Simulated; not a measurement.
# Angle-resolved view of monolayer CrO2, part 2 of 2

Wanted: the bands by layer, the work function or ionisation potential, and valence spectra of monolayer CrO2.

DFT, PBEsol+U, plane-wave PAW, default files, scalar-relativistic.

So far, work function, upper face (eV): step 3 (relaxation) 7.52.

In doubt: the core-hole state may not be the lowest (step 5), which bears on core levels.

### Step 4. Layer-resolved bands, DOS and potential (continued)

Simulated valence spectra by photon energy, shown to 13 eV, since a deeper line would dwarf them at some energies; the 100 % can be that line's tail at the edge; this run's widths, added to any smearing of the DOS itself: Gaussian 0.45 eV, Lorentzian 0.2 eV plus 0.08 an eV of depth. The intensity by binding energy, zero at the Fermi level; values in % of the maximum within 13 eV:

| binding energy (eV) | 100 eV | 1486.7 eV | 5950 eV |
| --- | --- | --- | --- |
| -1.0 | 3.50 | 4.49 | 5.32 |
| -0.5 | 7.11 | 8.11 | 8.05 |
| 0.0 | 32.8 | 33.7 | 26.2 |
| 0.5 | 67.3 | 64.5 | 44.2 |
| 1.0 | 95.0 | 88.0 | 65.2 |
| 1.5 | 84.9 | 76.7 | 56.7 |
| 2.0 | 67.0 | 61.9 | 50.4 |
| 2.5 | 91.3 | 89.1 | 80.3 |
| 3.0 | 95.1 | 96.9 | 88.0 |
| 3.5 | 87.6 | 89.8 | 85.3 |
| 4.0 | 94.2 | 97.3 | 99.0 |
| 4.5 | 92.5 | 95.8 | 93.2 |
| 5.0 | 71.0 | 76.4 | 74.7 |
| 5.5 | 49.2 | 54.5 | 50.9 |
| 6.0 | 32.9 | 38.2 | 36.0 |
| 6.5 | 18.2 | 23.0 | 24.8 |
| 7.0 | 8.54 | 12.7 | 16.6 |
| 7.5 | 4.77 | 8.99 | 13.9 |
| 8.0 | 3.29 | 7.85 | 13.6 |
| 8.5 | 2.55 | 7.58 | 14.2 |
| 9.0 | 2.12 | 7.74 | 15.3 |
| 9.5 | 1.86 | 8.21 | 16.8 |
| 10.0 | 1.71 | 8.96 | 18.8 |
| 10.5 | 1.64 | 10.00 | 21.4 |
| 11.0 | 1.64 | 11.4 | 24.7 |
| 11.5 | 1.69 | 13.2 | 29.0 |
| 12.0 | 1.82 | 15.6 | 34.6 |
| 12.5 | 2.03 | 18.9 | 42.2 |

Maxima picked by a test of local sharpness, so broad peaks and shoulders can be missing; peaks within 0.45 eV of a curve's cut are left out. Valence peaks, by row:

| photon energy (eV) | binding energy (eV) | height (% of the maximum within 13 eV) | main shell | its share (%) |
| --- | --- | --- | --- | --- |
| 100 | 17.1 | 42.97 | O 2s | 86.85 |
| 100 | 4.25 | 95.86 | O 2p | 64.61 |
| 100 | 2.75 | 100 | O 2p | 64.51 |
| 100 | 1.15 | 97.76 | O 2p | 61.26 |
| 1487 | 17.1 | 512.1 | O 2s | 97.88 |
| 1487 | 4.2 | 99.01 | Cr 3d | 37.37 |
| 1487 | 2.8 | 100 | Cr 3d | 40.13 |
| 1487 | 1.1 | 89.75 | Cr 3d | 48.62 |
| 5950 | 17.1 | 1155 | O 2s | 97.62 |
| 5950 | 4.1 | 100 | O 2s | 52.55 |
| 5950 | 2.8 | 90.55 | O 2s | 52.65 |
| 5950 | 1.1 | 66.78 | O 2s | 32.49 |

From the Fermi level. Planar mean, electrostatic potential against z:

| z (Å) | planar mean, electrostatic potential (eV) |
| --- | --- |
| 0.0 | 7.52 |
| 0.5 | 7.52 |
| 1.0 | 7.52 |
| 1.5 | 7.52 |
| 2.0 | 7.52 |
| 2.5 | 7.52 |
| 3.0 | 7.52 |
| 3.5 | 7.52 |
| 4.0 | 7.52 |
| 4.5 | 7.52 |
| 5.0 | 7.52 |
| 5.5 | 7.50 |
| 6.0 | 7.42 |
| 6.5 | 6.94 |
| 7.0 | 2.83 |
| 7.5 | -6.41 |
| 8.0 | -11.9 |
| 8.5 | -12.2 |
| 9.0 | -11.5 |
| 9.5 | -4.81 |
| 10.0 | 4.63 |
| 10.5 | 7.11 |
| 11.0 | 7.46 |
| 11.5 | 7.51 |
| 12.0 | 7.52 |
| 12.5 | 7.52 |
| 13.0 | 7.52 |
| 13.5 | 7.52 |
| 14.0 | 7.52 |
| 14.5 | 7.52 |
| 15.0 | 7.52 |
| 15.5 | 7.52 |
| 16.0 | 7.52 |
| 16.5 | 7.52 |

The intensity has structure finer than the step of the table below, so its rows give means over 1 eV, whole bins alone (the curve runs from -20.7 to 1.43 eV). Peaks (eV: height): O K -4.2: 92.4, -2.7: 99.7, -1.2: 92.7; O K, E along x -4.2: 104, -2.7: 101; O K, E along y -4.2: 105, -2.8: 104; O K, E along z -4.2: 68.9, -2.7: 95.2, -1.1: 136; Cr L-alpha -17.1: 13.0, -3.0: 92.7, -1.1: 99.6.

Shapes are the site's partial DOS without matrix elements, which overweights lines from ligand s bands. The intensity by emission energy less the core level's binding energy, zero at the Fermi level; means over each step; values in % of the unpolarised maximum:

| emission energy less the core level's binding energy (eV) | O K | O K, E along x | O K, E along y | O K, E along z | Cr L-alpha |
| --- | --- | --- | --- | --- | --- |
| -20 | 0.220 | 0.155 | 0.153 | 0.352 | 1.36 |
| -19 | 0.422 | 0.234 | 0.228 | 0.804 | 2.89 |
| -18 | 0.759 | 0.405 | 0.388 | 1.48 | 7.27 |
| -17 | 0.764 | 0.446 | 0.428 | 1.42 | 12.1 |
| -16 | 0.428 | 0.310 | 0.304 | 0.671 | 6.43 |
| -15 | 0.316 | 0.283 | 0.282 | 0.382 | 2.53 |
| -14 | 0.319 | 0.316 | 0.316 | 0.325 | 1.45 |
| -13 | 0.365 | 0.379 | 0.381 | 0.337 | 1.12 |
| -12 | 0.448 | 0.477 | 0.479 | 0.389 | 1.07 |
| -11 | 0.581 | 0.627 | 0.631 | 0.485 | 1.20 |
| -10 | 0.801 | 0.873 | 0.879 | 0.649 | 1.52 |
| -9 | 1.20 | 1.32 | 1.33 | 0.949 | 2.22 |
| -8 | 2.11 | 2.35 | 2.36 | 1.62 | 4.02 |
| -7 | 5.93 | 6.77 | 6.72 | 4.30 | 12.4 |
| -6 | 22.0 | 24.4 | 25.6 | 16.1 | 43.7 |
| -5 | 59.2 | 68.3 | 66.3 | 42.9 | 74.8 |
| -4 | 87.1 | 98.4 | 102 | 61.3 | 82.1 |
| -3 | 84.4 | 88.6 | 92.6 | 71.8 | 88.0 |
| -2 | 70.5 | 72.2 | 66.8 | 72.5 | 62.2 |
| -1 | 77.4 | 61.1 | 59.6 | 111 | 90.1 |
| 0 | 24.6 | 15.5 | 16.3 | 40.7 | 41.4 |

Sums over each group's atoms; left-over states aren't shared out by site. Site centres, by row:

| group | element | shell | occupied states | centre of occupied part (eV) | centre up to the window's top (eV) |
| --- | --- | --- | --- | --- | --- |
| layer 1 | O | 2s | 1.78 | -16.55 | -15.06 |
| layer 1 | O | 2p | 4.776 | -3.079 | -1.938 |
| layer 2 | Cr | 4s | 0.3708 | -12.76 | -4.946 |
| layer 2 | Cr | 3d | 4.297 | -4.054 | 0.4389 |
| layer 3 | O | 2s | 1.78 | -16.55 | -15.06 |
| layer 3 | O | 2p | 4.776 | -3.079 | -1.938 |

Shapes are the site's partial DOS without matrix elements, which overweights lines from ligand s bands. Emission peaks, by row:

| line | energy (eV) | height (%) |
| --- | --- | --- |
| O K | -4.15 | 92.51 |
| O K | -2.7 | 100 |
| O K | -1.15 | 93.31 |
| O K, E along x | -4.2 | 103.9 |
| O K, E along x | -2.7 | 101.7 |
| O K, E along x | -1.15 | 73.7 |
| O K, E along y | -4.15 | 104.8 |
| O K, E along y | -2.75 | 103.9 |
| O K, E along y | -1.15 | 70.28 |
| O K, E along z | -4.15 | 69.12 |
| O K, E along z | -2.65 | 95.61 |
| O K, E along z | -1.1 | 136.7 |
| Cr L-alpha | -17.05 | 13.01 |
| Cr L-alpha | -4.5 | 86.55 |
| Cr L-alpha | -2.95 | 92.9 |
| Cr L-alpha | -1.05 | 100 |

Recipe: projected DOS times atomic cross section and asymmetry factor (linear light, 30° from the polarisation), occupied states only, Fermi edge at 20 K, a Lorentzian width of 0.2 eV growing by 0.08 eV per eV of binding energy, and a resolution of 0.45 eV. Each atom is damped by exp[−depth/(λ cos θ)], θ = 0° from the normal, λ from the universal curve. Curves are cut 10 eV under the photon energy, above any shell that the free atom's threshold puts out of reach, or at the lower edge of the window: 20.7 eV at 100 eV, 20.7 eV at 1486.7 eV and 20.7 eV at 5950 eV. A star in tables and legends marks shells that hold the states left over by the projection (0.7 % of the filled ones), a stand-in for orbitals that the files don't project on. Matrix elements of the solid and inelastic losses aren't modelled, nor non-dipole terms, which matter above 3 keV.

Share of each shell in the spectrum's area (%), by photon energy:

| shell | 100 eV | 1486.7 eV | 5950 eV |
| --- | --- | --- | --- |
| O 2s | 18.8 | 77.9 | 90.8 |
| O 2p | 48.3 | 8.4 | 2.0 |
| Cr 4s | 0.1 | 1.8 | 5.0 |
| Cr 3d | 32.7 | 11.7 | 2.1 |

Regions along c: top from 9.9 to 13.4 Å, middle from 7.2 to 9.7 Å.

States with weight above 0.08 nearest the zero at (½,0) of the zone, within the window kept, -6.6 to 3.4 eV (levels that the program groups as degenerate share a row):

| E (eV) | weight, total | weight, top | weight, middle | spin |
| --- | --- | --- | --- | --- |
| -3.22 | 1.00 | 0.05 | 0.79 | up |
| -2.61 | 1.00 | 0.02 | 0.88 | down |
| -2.42 | 1.00 | 0.08 | 0.67 | down |
| -2.40 | 1.00 | 0.02 | 0.88 | up |
| -1.69 | 1.00 | 0.08 | 0.66 | down |
| -1.57 | 1.00 | 0.00 | 0.98 | up |
| -1.23 | 1.00 | 0.08 | 0.65 | up |
| -0.95 | 1.00 | 0.01 | 0.96 | up |
| -0.14 | 1.00 | 0.04 | 0.84 | up |
| 3.42 | 1.00 | 0.02 | 0.92 | down |

States with weight above 0.08 nearest the zero at Γ of the zone, within the window kept, -6.6 to 3.4 eV (levels that the program groups as degenerate share a row):

| E (eV) | weight, total | weight, top | weight, middle | spin |
| --- | --- | --- | --- | --- |
| -1.94 | 1.00 | 0.00 | 0.98 | up |
| -1.83 | 1.00 | 0.00 | 0.98 | up |
| -1.67 | 1.00 | 0.11 | 0.62 | down |
| -1.23 | 1.00 | 0.02 | 0.86 | down |
| -1.17 | 1.00 | 0.11 | 0.63 | up |
| -1.13 | 1.00 | 0.02 | 0.87 | down |
| -0.89 | 1.00 | 0.02 | 0.85 | up |
| -0.79 | 1.00 | 0.02 | 0.86 | up |
| 0.83 | 1.00 | 0.04 | 0.81 | up |
| 3.15 | 1.00 | 0.00 | 0.99 | down |

States with weight above 0.08 nearest the zero at (0,½) of the zone, within the window kept, -6.6 to 3.4 eV (levels that the program groups as degenerate share a row):

| E (eV) | weight, total | weight, top | weight, middle | spin |
| --- | --- | --- | --- | --- |
| -3.21 | 1.00 | 0.05 | 0.79 | up |
| -2.47 | 1.00 | 0.02 | 0.88 | down |
| -2.35 | 1.00 | 0.08 | 0.68 | down |
| -2.24 | 1.00 | 0.02 | 0.88 | up |
| -1.72 | 1.00 | 0.08 | 0.66 | down |
| -1.48 | 1.00 | 0.00 | 0.99 | up |
| -1.28 | 1.00 | 0.08 | 0.65 | up |
| -1.18 | 1.00 | 0.01 | 0.97 | up |
| -0.04 | 1.00 | 0.04 | 0.83 | up |
| 3.28 | 1.00 | 0.02 | 0.92 | down |

States with weight above 0.08 nearest the zero at (½,½) of the zone, within the window kept, -6.6 to 3.4 eV (levels that the program groups as degenerate share a row):

| E (eV) | weight, total | weight, top | weight, middle | spin |
| --- | --- | --- | --- | --- |
| -3.47 | 1.00 | 0.01 | 0.90 | down |
| -3.22 | 1.00 | 0.05 | 0.79 | up |
| -2.69 | 1.00 | 0.02 | 0.88 | down |
| -2.49 | 1.00 | 0.02 | 0.88 | up |
| -2.45 | 1.00 | 0.08 | 0.67 | down |
| -1.67 | 1.00 | 0.08 | 0.66 | down |
| -1.51 | 1.00 | 0.00 | 0.98 | up |
| -1.20 | 1.00 | 0.08 | 0.65 | up |
| -1.05 | 1.00 | 0.01 | 0.94 | up |
| -0.10 | 1.00 | 0.03 | 0.86 | up |

The largest force component on a free atom is 0.020 eV/Å, so the atoms are at rest for these settings too. At the Fermi level the DOS is 1.71 states/eV a cell, and on the broadened curves O 2p holds 55 % of the total there.

### Step 5. Core levels by total-energy differences

System of this step: CrO2. The cell holds 12 atoms: 8 O and 4 Cr. Its edges and angles: a = 5.813 Å, b = 5.915 Å, c = 16.903 Å, α = 90.0°, β = 90.0°, γ = 118.8°. It derives from CrO2. How the cell was made: sheets cut from a layered crystal; 1 sheet. Regions: L1, 4 atoms (4 O); L2, 4 atoms (4 Cr); L3, 4 atoms (4 O). Vacuum lies along c.

XPS shifts tell sites apart. Each chosen atom gets a core hole in a self-consistent pass of its own, in a cell repeated 2×2×1 to part the hole from its images.

input.yaml reads:

```yaml
crystal:
  lattice:
    - [5.813142866, 0.0, 0.0]
    - [-2.848423602, 5.183570494, 0.0]
    - [0.0, 0.0, 16.9028600041]
  atoms:
    - { symbol: O, position: [0.3374550397, 0.1691705253, 0.553533662] }
    - { symbol: O, position: [0.3374550397, 0.6691705253, 0.553533662] }
    - { symbol: O, position: [0.8374550397, 0.1691705253, 0.553533662] }
    - { symbol: O, position: [0.8374550397, 0.6691705253, 0.553533662] }
    - { symbol: Cr, position: [0.0042015197, 0.0028254531, 0.4999965924], spin: 3.0 }
    - { symbol: Cr, position: [0.0042015197, 0.5028254531, 0.4999965924], spin: 3.0 }
    - { symbol: Cr, position: [0.5042015197, 0.0028254531, 0.4999965924], spin: 3.0 }
    - { symbol: Cr, position: [0.5042015197, 0.5028254531, 0.4999965924], spin: 3.0 }
    - { symbol: O, position: [0.1710341136, 0.3364082791, 0.4464623326] }
    - { symbol: O, position: [0.1710341136, 0.8364082791, 0.4464623326] }
    - { symbol: O, position: [0.6710341136, 0.3364082791, 0.4464623326] }
    - { symbol: O, position: [0.6710341136, 0.8364082791, 0.4464623326] }
magnetization:
  spin_polarized: true
kpoints:
  mp_grid: { grid: [8, 8, 1] }
scf:
  occupations: { method: fermi_dirac, width: 0.05 }
  n_extra_bands: 8
hamiltonian:
  xc: pbesol
  pseudopotentials: { kind: paw }
  hubbard: [{ species: Cr, l: d, u_eff: 3.7 }]
output:
  forces: true
  write_potential: true
  volumetric_format: []
  core_levels: { shells: { O: "1s", Cr: "2p" }, counted_from: fermi_level }
```

Launch:

```console
dft run input.yaml --threads 2 --pin off --max-ram 4096MiB --backend cpu --events-out ev --progress --plain --runs-dir out
```

The job ended after 9.4 min (2 threads of AMD EPYC 9R45, shared host; peak memory 2.7 GiB; 18 min of CPU time).

Numbers from this step:

```
free energy               : -17871.5073 eV
energy at zero smearing   : -17871.4795 eV
smearing term TS          : 0.05554 eV
Fermi energy              : -3.608 eV
magnetization             : 8.000 μB
absolute magnetization    : 12.38 μB
symmetry operations       : 4
work function, upper face : 7.520 eV
work function, lower face : 7.520 eV
```

Each level is the free energy with the hole less that without it. The electron goes to the Fermi level, so the difference is a binding energy from E_F. The hole's nearest image is 5.8 Å away.

| atom | region | shell | level (eV) | shift (eV) | potential at nucleus, shift (V) | j lines (eV) | doubts |
| --- | --- | --- | --- | --- | --- | --- | --- |
| O1 | layer 1 | 1s | 524.80 | -0.00 | +0.00 | - | filled band counts differ across k points, look outside group |
| Cr5 | layer 2 | 2p | 573.89 | - | +0.00 | 579.50 / 571.08 | filled band counts differ across k points, look outside group |
| O9 | layer 3 | 1s | 524.80 | +0.00 | +0.00 | - | filled band counts differ across k points, look outside group |

Levels of p, d and f shells are means over their two j lines, weighted by degeneracy; the splitting comes from the atom's own solve. Shifts count from the last listed atom of each element. A higher potential at the nucleus binds core electrons more tightly, so that column is a rough initial-state shift.

The O 1s lines of the listed atoms alone (other atoms of the cell aren't counted), as Gaussians 0.8 eV wide, no depth weighting. Table of intensity by O 1s level; read off at these points:

O 1s level (eV), intensity (%) and a bar:
```
    523.3          0 
    523.4          0 
    523.5          0 
    523.6          0 
    523.7          1 
    523.8          1 
    523.9          3 #
    524.0          6 ##
    524.1         12 ####
    524.2         21 ######
    524.3         34 ##########
    524.4         50 ###############
    524.5         68 ####################
    524.6         84 #########################
    524.7         96 #############################
    524.8        100 ##############################
    524.9         96 #############################
    525.0         84 #########################
    525.1         68 ####################
    525.2         50 ###############
    525.3         34 ##########
    525.4         21 ######
    525.5         12 ####
    525.6          6 ##
    525.7          3 #
    525.8          1 
    525.9          1 
    526.0          0 
    526.1          0 
    526.2          0
```

The cell carries a net spin moment of 8.00 μB and an absolute one of 12.38 μB.

### Step 6. Summary of results

| Property | Result |
| --- | --- |
| work function | 7.52 eV |

What this shows: The Fermi level of monolayer CrO2 lies 7.52 eV below the vacuum. At 1486.7 eV the valence spectrum has its highest listed peaks within 13 eV at 1.1 eV (mixed, Cr 3d leading), 2.8 eV (mixed, Cr 3d leading) and 4.2 eV (mixed, Cr 3d leading), and the deeper O 2s line at 17.1 eV is higher still. The shell named is the one with most of the intensity, cross sections included, not always the one with most states there. In the main run, from 1486.7 eV towards hard X-rays the O 2s share grows by 13 points, as its cross section falls more slowly with photon energy than those of the shells it gains on. The state is magnetic, reached from one typed start. The structure comes from a computed Materials Project entry, not from a measurement. The in-plane lattice is the parent's, not this functional's own. Small or evenly spaced maxima in the DOS and spectra can be ripples of the k-mesh.

[Logs are printed without paths, hosts, clocks, repeated set-up lines and the standing remarks that a program may print on its own settings, such as how far it seeks lower states.]

[Hosts, paths, dates, database ids (printed as entryN), source tags and the programs' standing remarks are cut or masked in the printed files.]

[Maps of the electrostatic potential energy from the program leave out the sawtooth potential of an applied field or a dipole correction, so their vacuum need not be flat; work functions include it.]
